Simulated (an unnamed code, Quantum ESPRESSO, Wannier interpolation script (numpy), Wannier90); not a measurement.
**Mn2N: intrinsic Hall effects**

How large a transverse current does the Berry curvature of Mn2N drive, and how does it follow the filling?

Program: the unnamed code. Level of theory: PBEsol with U = 4 eV on Mn, plane waves, spinors with spin–orbit coupling; Wannier interpolation. Results are calculated unless marked as measured.

**1. The structure**

The structure is trigonal, space group P-3m1 (No. 164). Conventional cell: a = 2.824 Å, b = 2.824 Å, c = 4.402 Å, α = 90.00°, β = 90.00°, γ = 120.00°. Nearest to Mn lie 3 N at 1.98 Å. Nearest to N lie 6 Mn at 1.98 Å. Farther neighbours and most contacts between anions are not listed.

The cell is taken from the Materials Project. The cell comes from a database of computed structures and need not be a phase that has been made.

**2. The state with spin–orbit coupling**

Anomalous and spin Hall currents need spin–orbit coupling here, so the states are spinors from the start. The run fixes the density and the energy scale for the windows of the Wannier step. With the coupling on, the direction of the moments lowers the symmetry and decides which components may be finite. A path through the zone is solved too, as a test for the model.

Starting order: parallel moments, majority spin along (0.00, 0.00, 1.00).

Contents of input.yaml:

```yaml
crystal:
  lattice:
    - [2.8242717409, 0.0, 0.0]
    - [-1.4121358704, 2.4458910748, 0.0]
    - [0.0, 0.0, 4.401665]
  atoms:
    - { symbol: Mn, position: [0.33333333, 0.66666667, 0.245161], spin: 4.5, spin_axis: [0.0, 0.0, 1.0] }
    - { symbol: Mn, position: [0.66666667, 0.33333333, 0.754839], spin: 4.5, spin_axis: [0.0, 0.0, 1.0] }
    - { symbol: "N", position: [0.0, 0.0, 0.5] }
kpoints:
  mp_grid: { grid: [7, 7, 4], shift: [0.5, 0.5, 0.5] }
  band_path:
    path:
      - [0.0, 0.0, 0.0]
      - [0.5, 0.0, 0.0]
      - [0.3333333333, 0.3333333333, 0.0]
      - [0.0, 0.0, 0.0]
      - [0.0, 0.0, 0.5]
      - [0.5, 0.0, 0.5]
    npoints: 15
scf:
  occupations: { method: fermi_dirac, width: 0.05 }
  n_extra_bands: 15
  max_iter: 120
hamiltonian:
  xc: pbesol
  pseudopotentials: { kind: nc_fr }
  hubbard: { sites: [{ species: Mn, l: d, u_eff: 4.0 }] }
magnetization:
  noncollinear: true
  spin_orbit: true
basis:
  ecutwfc: 910.0
output:
  write_bands: true
  eigenvalues: true
checkpoint:
  write: ck
```

The run is started by

```
$ dft run input.yaml --threads 4 --pin off --max-ram 9216MiB --backend cpu --events-out ev --progress --plain --runs-dir out
```

Numbers of over 12 decimals in the logs are rounded to 6 here.

The log of the run:

```text
Warning: basis.ecutwfc = 910 eV is below the records' recommended 1306.14654 eV, and the density's cutoff is lower with it unless basis.ecutrho_ratio is high enough to keep the records' density cutoff: compare with a run at a higher cutoff
Warning: crystal.symmetry: narrowed to the stabiliser of the k-point mesh — unitary ops 6 → 2, anti-unitary 6 → 2; excluded 8 operations that carry a point of the 7×7×4 mesh (shift [0.5, 0.5, 0.5]) off the mesh (the run samples exactly the mesh kpoints.mp_grid names, as under crystal.symmetry.detect: false, and its converged state has the mesh's symmetry, not the crystal's; ε∞, the Born charges and the force constant [...]
scf.n_extra_bands = 15 over 35 filled bands (N_el = 35.0): the run solves 50 bands
Engine: dft, aarch64-unknown-linux-gnu
Pseudopotentials: kind: nc_fr
Pseudopotential: Mn, nc_fr, valence charge 15, recommended cutoff 1306.14654 eV (normal), Mn.nc_fr.paw (PseudoDojo's, or run here from an input of PseudoDojo's: the run reads no file of this project's for it)
Pseudopotential: N, nc_fr, valence charge 5, recommended cutoff 1142.878222 eV (normal), N.nc_fr.paw (PseudoDojo's, or run here from an input of PseudoDojo's: the run reads no file of this project's for it)
Functional definition: PBEsol
  exchange = pbesol_x
  correlation = pbesol_c
Crystal: 3 atoms, lattice volume = 30.406 Å³
Basis set: ecut = 910 eV, 1899 PW (Γ)
Bands: 50, of which v1, the nominal top of the filled ones, is band 35 counted from 1 (34 counted from 0)
Symmetry: 2 space group operations + 2 with time reversal
k-points: 56 of 196 (time reversal used)
Projection manifold: j_resolved (fully-relativistic pseudo-atomic orbitals)
Non-local potential: Mn, projectors of the file, l = 0: 2, l = 1: 4, l = 2: 4
Non-local potential: N, projectors of the file, l = 0: 2, l = 1: 4
Initial density: superposition of atomic densities (chi_scale 0.1, normalization cell, long waves kept (reshape's long-wave potential 0.08 eV rms))
Starting moments: Σ|m| = 9 μB on 2 of 3 sites
Initial wavefunctions: pseudopotential atomic-orbital guess
Functional: x = pbesol(κ = 0.804, μ = 0.123457), c = pbesol(β = 0.046)
iter 1 solved again at ethr=2.70e-3 eV; its pass at ethr=3.10e-3 eV (dr2=9.45e-1 eV) is discarded
SCF iter   1: F=—  HF=-6194.075284 eV  |F-HF|=—  |Δ(HF+E_count)|=         —  Δρ=2.41e-1  dr2=9.48e-1  dr2_m=4.06e0  ethr=2.70e-3  |M|=7.87e0 ∫|m|=8.11e0 μB  |m|>n=0.0e0 m-floor=0.0e0 τ_xc=0.0e0 mc-row=0.0e0  β_m=0.30  ⟨swp⟩=3.7  Hψ=17616  notcnv=0  defer=1
preconditioner: auto → none  [metal: Δε(μ)=0.030 eV  Ē_g=10.460 eV  σ=0.050 eV  W_gap=0.15  n_scr=8 (ndim 8)  ℏωp=29.4 eV  f_vac=0.000  D(μ)=1.98/eV (n_scr^D=22)  sad-step TF]
SCF iter   2: F=—  HF=-6194.425998 eV  |F-HF|=—  |Δ(HF+E_count)|=   3.51e-1  Δρ=1.77e-1  dr2=5.67e-1  dr2_m=2.19e0  ethr=2.70e-3  |M|=7.73e0 ∫|m|=8.01e0 μB  |m|>n=0.0e0 m-floor=0.0e0 τ_xc=8.3e-4 mc-row=0.0e0  β_m=0.30  ⟨swp⟩=2.0  Hψ=3579  notcnv=0  defer=10
SCF iter   3: F=—  HF=-6194.538005 eV  |F-HF|=—  |Δ(HF+E_count)|=   1.12e-1  Δρ=1.27e-1  dr2=8.51e-2  dr2_m=1.12e0  ethr=1.62e-3  |M|=7.81e0 ∫|m|=8.02e0 μB  |m|>n=0.0e0 m-floor=0.0e0 τ_xc=1.6e-3 mc-row=0.0e0  β_m=0.30  ⟨swp⟩=2.8  Hψ=4712  notcnv=0  defer=253
SCF iter   4: F=—  HF=-6194.654403 eV  |F-HF|=—  |Δ(HF+E_count)|=   1.16e-1  Δρ=9.46e-2  dr2=2.56e-2  dr2_m=6.24e-1  ethr=2.43e-4  |M|=7.64e0 ∫|m|=7.92e0 μB  |m|>n=0.0e0 m-floor=0.0e0 τ_xc=2.3e-3 mc-row=0.0e0  β_m=0.30  ⟨swp⟩=2.3  Hψ=4395  notcnv=0  defer=261
SCF iter   5: F=—  HF=-6194.727414 eV  |F-HF|=—  |Δ(HF+E_count)|=   7.30e-2  Δρ=6.93e-2  dr2=3.48e-3  dr2_m=3.35e-1  ethr=7.31e-5  |M|=7.61e0 ∫|m|=7.89e0 μB  |m|>n=0.0e0 m-floor=0.0e0 τ_xc=3.0e-3 mc-row=0.0e0  β_m=0.30  ⟨swp⟩=2.2  Hψ=4383  notcnv=0  defer=262
SCF iter   6: F=—  HF=-6194.770218 eV  |F-HF|=—  |Δ(HF+E_count)|=   4.28e-2  Δρ=5.05e-2  dr2=3.38e-4  dr2_m=1.78e-1  ethr=9.95e-6  |M|=7.58e0 ∫|m|=7.87e0 μB  |m|>n=0.0e0 m-floor=0.0e0 τ_xc=3.7e-3 mc-row=0.0e0  β_m=0.30  ⟨swp⟩=2.0  Hψ=5450  notcnv=0  defer=261
SCF iter   7: F=—  HF=-6194.795292 eV  |F-HF|=—  |Δ(HF+E_count)|=   2.51e-2  Δρ=3.82e-2  dr2=9.76e-4  dr2_m=1.02e-1  ethr=9.67e-7  |M|=7.52e0 ∫|m|=7.83e0 μB  |m|>n=0.0e0 m-floor=0.0e0 τ_xc=4.4e-3 mc-row=0.0e0  β_m=0.30  ⟨swp⟩=2.5  Hψ=4654  notcnv=0  defer=261
SCF iter   8: F=—  HF=-6194.810551 eV  |F-HF|=—  |Δ(HF+E_count)|=   1.53e-2  Δρ=2.86e-2  dr2=1.45e-4  dr2_m=5.71e-2  ethr=9.67e-7  |M|=7.49e0 ∫|m|=7.81e0 μB  |m|>n=0.0e0 m-floor=0.0e0 τ_xc=5.2e-3 mc-row=0.0e0  β_m=0.30  ⟨swp⟩=2.2  Hψ=4548  notcnv=0  defer=261
SCF iter   9: F=—  HF=-6194.820048 eV  |F-HF|=—  |Δ(HF+E_count)|=   9.50e-3  Δρ=2.21e-2  dr2=4.22e-4  dr2_m=3.39e-2  ethr=4.16e-7  |M|=7.46e0 ∫|m|=7.79e0 μB  |m|>n=0.0e0 m-floor=0.0e0 τ_xc=5.9e-3 mc-row=0.0e0  β_m=0.30  ⟨swp⟩=2.2  Hψ=4770  notcnv=0  defer=257
Mixer restart at iter 9: flushing history
spin-set hold released at iteration 9 (site moments contracting): the magnetisation degrees of freedom join the quasi-Newton model from the next iteration; the mixer history was flushed
SCF iter  10: F=—  HF=-6194.826064 eV  |F-HF|=—  |Δ(HF+E_count)|=   6.02e-3  Δρ=1.71e-2  dr2=1.62e-4  dr2_m=2.03e-2  ethr=4.16e-7  |M|=7.43e0 ∫|m|=7.77e0 μB  |m|>n=0.0e0 m-floor=0.0e0 τ_xc=6.6e-3 mc-row=0.0e0  β_m=0.64  ⟨swp⟩=2.2  Hψ=4539  notcnv=0  defer=257
SCF iter  11: F=—  HF=-6194.838352 eV  |F-HF|=—  |Δ(HF+E_count)|=   1.23e-2  Δρ=4.36e-3  dr2=4.33e-3  dr2_m=1.33e-3  ethr=4.16e-7  |M|=7.31e0 ∫|m|=7.69e0 μB  |m|>n=0.0e0 m-floor=0.0e0 τ_xc=1.0e-2 mc-row=0.0e0  β_m=0.65  ⟨swp⟩=3.4  Hψ=6884  notcnv=0  defer=257
SCF iter  12: F=—  HF=-6194.838352 eV  |F-HF|=—  |Δ(HF+E_count)|=   4.03e-7  Δρ=2.49e-3  dr2=9.45e-4  dr2_m=4.42e-4  ethr=4.16e-7  |M|=7.32e0 ∫|m|=7.69e0 μB  |m|>n=0.0e0 m-floor=0.0e0 τ_xc=1.1e-2 mc-row=0.0e0  β_m=0.73  ⟨swp⟩=3.2  Hψ=6096  notcnv=0  defer=257
SCF iter  13: F=—  HF=-6194.838737 eV  |F-HF|=—  |Δ(HF+E_count)|=   3.86e-4  Δρ=1.17e-3  dr2=3.38e-5  dr2_m=1.00e-4  ethr=4.16e-7  |M|=7.29e0 ∫|m|=7.67e0 μB  |m|>n=0.0e0 m-floor=0.0e0 τ_xc=1.4e-2 mc-row=0.0e0  β_m=0.86  ⟨swp⟩=3.4  Hψ=5414  notcnv=0  defer=261
SCF iter  14: F=—  HF=-6194.838398 eV  |F-HF|=—  |Δ(HF+E_count)|=   3.40e-4  Δρ=6.89e-4  dr2=1.01e-4  dr2_m=9.56e-6  ethr=9.67e-8  |M|=7.28e0 ∫|m|=7.66e0 μB  |m|>n=0.0e0 m-floor=0.0e0 τ_xc=1.6e-2 mc-row=0.0e0  β_m=0.65  ⟨swp⟩=3.3  Hψ=5448  notcnv=0  defer=261
SCF iter  15: F=—  HF=-6194.838371 eV  |F-HF|=—  |Δ(HF+E_count)|=   2.68e-5  Δρ=1.37e-4  dr2=8.37e-7  dr2_m=2.42e-6  ethr=9.67e-8  |M|=7.27e0 ∫|m|=7.65e0 μB  |m|>n=0.0e0 m-floor=0.0e0 τ_xc=1.7e-2 mc-row=0.0e0  β_m=0.82  ⟨swp⟩=2.1  Hψ=4531  notcnv=0  defer=261
SCF iter  16: F=—  HF=-6194.838375 eV  |F-HF|=—  |Δ(HF+E_count)|=   4.05e-6  Δρ=1.10e-4  dr2=8.37e-7  dr2_m=1.41e-6  ethr=2.39e-9  |M|=7.27e0 ∫|m|=7.65e0 μB  |m|>n=0.0e0 m-floor=0.0e0 τ_xc=1.8e-2 mc-row=0.0e0  β_m=0.91  ⟨swp⟩=2.5  Hψ=4577  notcnv=0  defer=261
SCF iter  17: F=—  HF=-6194.838380 eV  |F-HF|=—  |Δ(HF+E_count)|=   4.84e-6  Δρ=5.10e-5  dr2=1.89e-7  dr2_m=3.88e-7  ethr=2.39e-9  |M|=7.27e0 ∫|m|=7.65e0 μB  |m|>n=0.0e0 m-floor=0.0e0 τ_xc=2.0e-2 mc-row=0.0e0  β_m=0.96  ⟨swp⟩=2.9  Hψ=4966  notcnv=0  defer=261
SCF iter  18: F=-6194.838381 eV  HF=-6194.838381 eV  |F-HF|=4.72e-8  |Δ(HF+E_count)|=   8.31e-7  Δρ=1.97e-5  dr2=3.08e-8  dr2_m=5.99e-8  ethr=2.86e-10  |M|=7.27e0 ∫|m|=7.65e0 μB  |m|>n=0.0e0 m-floor=0.0e0 τ_xc=2.1e-2 mc-row=0.0e0  ⟨swp⟩=10.4  Hψ=12154  notcnv=0
SCF 1 converged in 18 iterations: F = -6194.838381 eV  dr2 = 3.08e-8
NSCF: frozen V_eff on 76 k-points
SCF converged after 18 iterations
Magnetization: |M| = 7.2710 μB,  M = (+0.0006, -0.0003, +7.2710) μB
Absolute magnetization: 7.6513 μB (∫|m|)
  site 0: m = (-0.0001, +0.0001, +3.2674) μB, |m| = 3.2674 μB  (R = 0.82 Å)
  site 1: m = (-0.0001, +0.0001, +3.2674) μB, |m| = 3.2674 μB  (R = 0.82 Å)
  site 2: m = (+0.0005, -0.0003, -0.1538) μB, |m| = 0.1538 μB  (R = 0.82 Å)
Free energy (F): -6194.838381 eV
Harris-Foulkes:  -6194.838381 eV  (|F-HF|=4.72e-8)
Internal energy: -6194.821874 eV  (E = F + TS)
E sigma→0 (E₀):  -6194.830127 eV
Entropy (-TS):   -0.016507 eV (-5.502 meV/atom)
Fermi energy:    17.381291 eV
--- Per-component energies (eV) ---
  E_band       = -395.565208
  E_kinetic    = 2825.224328
  E_local      = -4762.266938  (includes V_loc(G=0)·N_el)
  E_nonlocal   = -425.584927
  E_hartree    = 1478.555515
  E_xc         = -1075.103993
  E_vxc        = -975.726338  (∫ρ·V_xc dr)
  E_hubbard    = 3.933421  (on-site DFT+U / exact-exchange correction)
  E_vhub       = -14.315408  (the Hubbard potential's part of the band-sum identity)
  E_ewald      = -4239.579278
  E_smearing   = -0.016507  (= −TS)
  E_closure    = 0.000000  (closes the sum)
  Σ components = -6194.838381   (vs F -6194.838381, Δ=0.00e0)
--- Hubbard shell moments (per corrected site; Tr N, ν in electrons; μ in μ_B) ---
  shell 0: Tr N=5.5456  μ_S=(-0.0001, +0.0001, +3.8016)  μ_L=(+0.0003, -0.0001, +0.0062)  μ=(+0.0001, -0.0001, +3.8078)  ν=0.0328 along (-0.000, +0.000, +1.000)
  shell 1: Tr N=5.5456  μ_S=(-0.0001, +0.0001, +3.8016)  μ_L=(+0.0003, -0.0001, +0.0062)  μ=(+0.0001, -0.0001, +3.8078)  ν=0.0328 along (-0.000, +0.000, +1.000)
--- Band table (eV; the first three rows and the last of 56) ---
  k-point 0: bands = [... 31 lower, 14.1724, 14.4161, 16.4535, 18.0728, 18.4132, 18.8528, 18.9406, 19.3185, ... 11 higher]
  k-point 1: bands = [... 31 lower, 14.1539, 15.4668, 17.8728, 17.9393, 18.2072, 18.7087, 18.7957, 19.2442, ... 11 higher]
  k-point 2: bands = [... 31 lower, 15.0422, 15.8381, 16.7444, 17.1198, 17.7348, 18.2316, 18.3323, 19.5854, ... 11 higher]
  k-point 55: bands = [... 31 lower, 14.7792, 15.7518, 16.1668, 16.5466, 17.8252, 18.3705, 19.4191, 19.8500, ... 11 higher]
Occupation matrices written to <dir>
```

The job ended after 31 s (4 threads of Arm Neoverse V2, shared host; peak memory 0.99 GiB; 2 min of CPU time).

Reading the cycles: dr2 is the Hartree energy of the density residual (eV), the measure of convergence; HF is the Harris–Foulkes estimate of the energy, which meets the free energy F at convergence.

This step gave:

```yaml
fermi_energy: 17.38 eV
magnetization: 7.271 μB
```

Spin moment about the atom, smooth weight 0.5 Å wide by atom:

```
atom  x (μB)  y (μB)  z (μB)  size
 Mn1    0.00    0.00    3.44  3.44
 Mn2    0.00    0.00    3.44  3.44
  N3    0.00    0.00    0.79  0.79
```

The run ends ferromagnetic, in the typed pattern.

The cutoff lies under the one recommended for these potentials, to save time; total energies need not be converged at it.

**3. The Wannier set**

The dense sums are done on a tight-binding model made from this coarse mesh. The frozen window covers the Fermi energy, where the model has to be best; the outer window reaches high to give the trial orbitals states to project on.

Trial orbitals: Mn 4s, Mn 3d, N 2s and N 2p (32 spinor functions). The windows are counted from the Fermi energy of the run before: outer to 15.6 eV above it, frozen to 2.0 eV.

input.yaml, the sections that differ from step 2:

```yaml
kpoints:
  mp_grid: { grid: [7, 7, 4], shift: [0.5, 0.5, 0.5] }
checkpoint:
  read: ck
  post_process_only: true
output:
  wannier:
    kmesh: [5, 5, 3]
    projections:
      - { species: Mn, l: s, shell: 4 }
      - { species: Mn, l: d, shell: 3 }
      - { species: "N", l: s, shell: 2 }
      - { species: "N", l: p, shell: 2 }
    seedname: w
    disentanglement:
      window: [-0.12, 33.0]
      frozen_window: [-0.12, 19.38]
      conv_tol: 1.0e-07
      mix: 1.0
    minimise: true
    conv_tol: 1.0e-05
    max_iter: 1500
    write_tb: true
    ahc: { kmesh: [20, 20, 12], sigma_tolerance_s_per_cm: 50.0 }
# crystal, scf, hamiltonian, magnetization, basis: as in step 2
```

The log of the run:

```text
[...]
Warning: output.wannier: this run holds 4 of the 12 operations that detection took (kpoints.mp_grid), so the run can fail to see an end of the output.wannier set that cuts through a set of degenerate bands, and the model can then silently break the crystal's symmetry. What to do: give kpoints.mp_grid no shift and equal divisions along equivalent axes, or check for yourself that at every k-point of the Wannier mesh no band at which the set begins or ends (the .win file names its bands) is degenerate with its neighbour outside the set; treat bands that lie close to each other as possible partners: [rest of the remark cut]
[...]
davidson cushion auto → off  (block headroom 15 ≥ Hubbard manifold empty extent 10; pin scf.eigensolver.cushion to override)
Crystal: 3 atoms, lattice volume = 30.406 Å³
Basis set: ecut = 910 eV, 1899 PW (Γ)
Bands: 50, of which v1, the nominal top of the filled ones, is band 35 counted from 1 (34 counted from 0)
Symmetry: 2 space group operations + 2 with time reversal
k-points: 56 of 196 (time reversal used)
Projection manifold: j_resolved (fully-relativistic pseudo-atomic orbitals)
[...]
Stability of the state it starts from, as read at its close in the noncollinear treatment: not read negative (Ritz values of 1 − χ₀K, real part plus size of imaginary part, from 0.25 to 0.45, by its mixing steps under the symmetry group of the SCF that read it)
Starting moments: Σ|m| = 9 μB on 2 of 3 sites; this step starts from the density that it was given
[...]
NSCF: frozen V_eff on 56 k-points
SCF 1: post-processed at a frozen density
[...]
WARN: eigensolver did not converge in 11 slots of this pass, the one above among them; of largest residual over every band (k=11): 2 band(s) unlocked (lowest unlocked band 48, counted from 0; max residual 8.17e-2 eV among the unlocked bands, 8.17e-2 eV over every band); of lowest unlocked band (k=10): band 48
the Wannier pass solved 26 of the 75 points of its mesh, and has the states at the others by symmetry: states obtained by the crystal's operations at points that were solved too leave a residual of 5.80e-13 eV (read by the count's bands and the next), within 1.67e-5 eV
[...]
post-processed at a frozen density (a non-self-consistent diagonalisation pass)
Frozen density: held to its close (this run's Kohn–Sham map moves it by 1.002 times the closing residual that it is held to, a close tighter than 2.5e-8 e/Å³ being held as that figure; up to 4 times is held)
Magnetization: |M| = 7.2710 μB,  M = (+0.0006, -0.0003, +7.2710) μB
Absolute magnetization: 7.6513 μB (∫|m|)
  site 0: m = (-0.0001, +0.0001, +3.2674) μB, |m| = 3.2674 μB  (R = 0.82 Å)
  site 1: m = (-0.0001, +0.0001, +3.2674) μB, |m| = 3.2674 μB  (R = 0.82 Å)
  site 2: m = (+0.0005, -0.0003, -0.1538) μB, |m| = 0.1538 μB  (R = 0.82 Å)
Free energy (F): -6194.838381 eV
[...]
Internal energy: -6194.821874 eV  (E = F + TS)
E sigma→0 (E₀):  -6194.830127 eV
Entropy (-TS):   -0.016507 eV (-5.502 meV/atom)
Fermi energy:    17.381291 eV
[...]
--- Hubbard shell moments (per corrected site; Tr N, ν in electrons; μ in μ_B) ---
[...]
--- Band table (eV; the first three rows and the last of 56) ---
  k-point 0: bands = [... 31 lower, 14.1724, 14.4161, 16.4535, 18.0728, 18.4132, 18.8528, 18.9406, 19.3185, ... 11 higher]
  k-point 1: bands = [... 31 lower, 14.1539, 15.4668, 17.8728, 17.9393, 18.2072, 18.7087, 18.7957, 19.2442, ... 11 higher]
  k-point 2: bands = [... 31 lower, 15.0422, 15.8381, 16.7444, 17.1198, 17.7348, 18.2316, 18.3323, 19.5854, ... 11 higher]
  k-point 55: bands = [... 31 lower, 14.7792, 15.7518, 16.1668, 16.5466, 17.8252, 18.3705, 19.4191, 19.8500, ... 11 higher]
Wannier search: line search 1 of at most 1500: gauge-dependent spread (as the search counts it) 26.8989078 Å², largest recent change 8.6e-1 Å² and fall left 3.5e1 Å² against conv_tol 1.0e-5 Å², 0 stops escaped
WARN: <dir> 1208 periodic images of 1162 elements of H(R) lie 4.88e-4 to 1.95e-3 Å beyond their element's nearest image, near the 9.77e-4 Å window within which an element is shared among its images; whether they share it moves the interpolated H(k) by 7.3e-2 eV (Frobenius norm, root mean square over the Brillouin zone); at the model's own mesh points H(k) does not change
```

Wall time 49 s (4 threads); peak memory 0.88 GiB; 3.1 min of CPU time.

This step gave:

| Item | Value |
| --- | --- |
| gauge-invariant spread | 20.72 Å² |
| total spread | 23.84 Å² |
| line searches of the spread | 94 |
| subspace iterations | 162 |
| mean miss of frozen states between mesh points | 0.003240 eV |

w.ahc.toml

```text
mesh = [20, 20, 12]
sigma_tolerance_s_per_cm = 50.0
# the errors of sigma are of its sum over the zone: they say nothing of the Wannier model that is summed
dis_n_iter = 162
dis_converged = true
minimise_n_iter = 94
minimise_converged = true
minimise_end = "settled"
b_vectors_match_mmn = true
fermi_source = "both-meshes"

[[fermi]]
fermi_ev = 17.3897
sigma_source = "wannier-interpolation"
sigma_s_per_cm = [21.7174, -43.6281, -294.9999]

[fermi.scan]
fermi_ev = 17.3897
bz_sum = "stratified"
sigma_s_per_cm = [21.7174, -43.6281, -294.9999]
sigma_error_s_per_cm = [22.9832, 12.4429, 15.0007]
stratified_sigma_s_per_cm = [21.7174, -43.6281, -294.9999]
stratified_standard_error_s_per_cm = [22.9832, 12.4429, 15.0007]
near_crossing_error_s_per_cm = 47.6099
filled_states_min_max = [17, 21]
cells_refined = 53

[fermi.scan.terms_ang2]
omega_bar = [-0.0005, 0.0003, 0.0105]
d_a = [-0.0006, 0.0004, -0.0099]
d_d = [-0.0259, 0.0537, 0.3678]
```

The run warns that some states missed the solver's threshold; the test on the path below shows whether that reached the model.

(Continued in part 2 of 3.)

[Logs and program files are shortened in this print: banners, set-up blocks, solver, clock and traceback lines can be left out without a mark of their own.]

[Logs are printed without paths, hosts, clocks, repeated set-up lines and the standing remarks that a program may print on its own settings, such as how far it seeks lower states.]

[Hosts, paths, dates, database ids (printed as entryN), source tags and the programs' standing remarks are cut or masked in the printed files.]

[Where a cell is said to come from a database of computed structures, the database is the Materials Project.]

[Lattice constants of own cells that a recipe calls measured were typed without a cited source.]

[This study's Quantum ESPRESSO runs used version 7.5.]
